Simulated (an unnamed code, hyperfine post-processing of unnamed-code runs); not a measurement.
# Reading the 7Li spectrum of LiVP2O7

Calculated values: DFT, PBEsol+U, plane-wave PAW, default files (PAW set soft_2), collinear spin, scalar-relativistic (unnamed code), contact and point-dipole shifts scaled to 340 K with Θ = 0 K (a pure Curie law); spin-only moments, above the ordering temperature.

```
V P O Li
1.0
     4.89869    0.00000    0.00000
     0.00000    8.31958    0.00000
    -2.21134    0.00000    6.69139
V P O Li
2 4 14 2
Cartesian
  2.9772 4.1609 1.5119
  -0.2899 0.0011 5.1795
  2.2676 1.7707 3.9302
  0.4197 5.9305 2.7612
  4.3417 6.8338 0.1754
  -1.6543 2.6740 6.5160
  0.8645 1.3952 4.3784
  2.3086 2.4763 2.5789
  -0.9491 1.3212 6.6278
  3.6364 5.4810 0.0636
  0.3788 6.6360 4.1125
  1.8229 5.5550 2.3130
  -1.4844 6.8841 6.0263
  4.1717 2.7243 0.6651
  -0.1380 7.0447 1.7141
  1.5205 3.8362 0.1045
  -0.5230 4.7181 2.7473
  3.2104 0.5583 3.9441
  2.8254 2.8850 4.9773
  1.1668 7.9960 6.5869
  2.9375 1.2242 1.0791
  -0.2501 5.3840 5.6123
```

7Li MAS at 7.05 T (116.7 MHz), 30 kHz, 340 K; contact and dipolar shift alone, no orbital or quadrupolar part; lines under 1.5 % of the strongest are left out. Lines of the NMR spectrum (strongest = 100):

```tsv
position (ppm)	intensity
-360.7	2.4
-103.6	21
153.6	100
410.7	16
667.8	4.6
```

Q: Find the isotropic shifts among the lines and assign them to the Li sites.

Sidebands are spaced by 257 ppm (the spinning rate over the resonance of 116.7 MHz). An isotropic line need not be the tallest: it is the area-weighted centre of its own family of sidebands, and the one that stays put when the rate is changed. Isotropic shifts: 154 ppm for atom 21 and the 1 atom equivalent to it (2 V through links of 91 to 97° (4)), reduced anisotropy 386 ppm.

Measured cost: 27 s on 8 threads of Intel Xeon Platinum 8375C at 2.90GHz (Ice Lake), shared host (unnamed code, SCF and fields at the nuclei, PBEsol+U, spin-polarised, LiVP2O7, 22 atoms, k-mesh 5×3×4, cutoff 420 eV).

[Logs are printed without paths, hosts, clocks, repeated set-up lines and the standing remarks that a program may print on its own settings, such as how far it seeks lower states.]

[Hosts, paths, dates, database ids (printed as entryN), source tags and the programs' standing remarks are cut or masked in the printed files.]
